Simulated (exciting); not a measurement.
Consider BaTiO3, space group P4/mmm.

```xyz
5
Lattice="3.9998 0.0000 0.0000 0.0000 3.9998 0.0000 0.0000 0.0000 4.0180" Properties=species:S:1:pos:R:3 pbc="T T T"
Ba    0.0000    0.0000    0.0000
Ti    1.9999    1.9999    2.0090
O     0.0000    1.9999    2.0090
O     1.9999    0.0000    2.0090
O     1.9999    1.9999    0.0000
```

Absorber: atom 5, with 2 Ti at 2.01 Å (linear, site symmetry 4/mmm). Method: exciting, all-electron LAPW+lo, PBE, exchange and screened direct term (singlet BSE), 4×4×3 shifted k points, 41 conduction bands, |G+q| up to 3 bohr⁻¹, full RPA screening with nempty = 65, Lorentzian half width 0.45 eV.

Q: What does the O K spectrum look like, and is there a bound core exciton?

Bound core exciton? Undecided on this mesh: the first bright state (over 5 % of the brightest) lies at -0.30 eV from the Kohn–Sham onset and at -0.45 eV from the lowest bare transition of its own mesh. Maxima (height): -0.3 eV (1.00), 1.7 eV (0.84), 6.0 eV (0.79), 10.9 eV (0.36), 13.7 eV (0.79), 18.7 eV (0.25) and 20.8 eV (0.34).

Energy from the Kohn–Sham onset, core level to the lowest empty state found on the meshes used; Im ε in relative units:

| E (eV) | Im ε |
| --- | --- |
| -4.5 | 0.02 |
| -4.0 | 0.03 |
| -3.5 | 0.04 |
| -3.0 | 0.05 |
| -2.5 | 0.06 |
| -2.0 | 0.09 |
| -1.5 | 0.15 |
| -1.0 | 0.31 |
| -0.5 | 0.81 |
| 0.0 | 0.83 |
| 0.5 | 0.64 |
| 1.0 | 0.58 |
| 1.5 | 0.74 |
| 2.0 | 0.68 |
| 2.5 | 0.46 |
| 3.0 | 0.38 |
| 3.5 | 0.39 |
| 4.0 | 0.54 |
| 4.5 | 0.65 |
| 5.0 | 0.71 |
| 5.5 | 0.75 |
| 6.0 | 0.78 |
| 6.5 | 0.73 |
| 7.0 | 0.56 |
| 7.5 | 0.44 |
| 8.0 | 0.38 |
| 8.5 | 0.37 |
| 9.0 | 0.37 |
| 9.5 | 0.27 |
| 10.0 | 0.27 |
| 10.5 | 0.33 |
| 11.0 | 0.36 |
| 11.5 | 0.33 |
| 12.0 | 0.34 |
| 12.5 | 0.44 |
| 13.0 | 0.63 |
| 13.5 | 0.78 |
| 14.0 | 0.62 |
| 14.5 | 0.46 |
| 15.0 | 0.40 |
| 15.5 | 0.36 |
| 16.0 | 0.33 |
| 16.5 | 0.25 |
| 17.0 | 0.17 |
| 17.5 | 0.18 |
| 18.0 | 0.21 |
| 18.5 | 0.25 |
| 19.0 | 0.23 |
| 19.5 | 0.21 |
| 20.0 | 0.22 |
| 20.5 | 0.31 |
| 21.0 | 0.31 |
| 21.5 | 0.22 |
| 22.0 | 0.21 |
| 22.5 | 0.20 |
| 23.0 | 0.17 |
| 23.5 | 0.15 |
| 24.0 | 0.12 |
| 24.5 | 0.11 |
| 25.0 | 0.12 |
| 25.5 | 0.13 |
| 26.0 | 0.12 |
| 26.5 | 0.11 |

With 48 k points the binding energies are rough, and fine structure above the first lines is partly noise of the mesh. The kernel cutoff is low for a compact core orbital, so the effect of exchange is a lower bound. The zero comes from the unshifted 4×4×4 ground-state mesh; it is exact only where the band minimum lies on that mesh. The structure is a published determination, not relaxed.

Wall times in the study that this comes from, which may hold more runs than are used here (exciting, PBE, LAPW, BaTiO3, 5 atoms), all on 2 MPI ranks of Arm Neoverse V1, shared host:

| run | k-mesh | empty bands | runs | wall time |
| --- | --- | --- | --- | --- |
| SCF | 4×4×4 | – | 2 | 2.9 to 3.1 min each |
| core-level BSE | 4×4×3 | 41 | 1 | 33 min |

Each time is that of one step. Some steps read the files of earlier runs, which need not all be listed here.

[Banner, clock and machine lines of the logs are left out without a mark of their own.]

[Logs are printed without paths, hosts, clocks, repeated set-up lines and the standing remarks that a program may print on its own settings, such as how far it seeks lower states.]

[Hosts, paths, dates, database ids (printed as entryN), source tags and the programs' standing remarks are cut or masked in the printed files.]
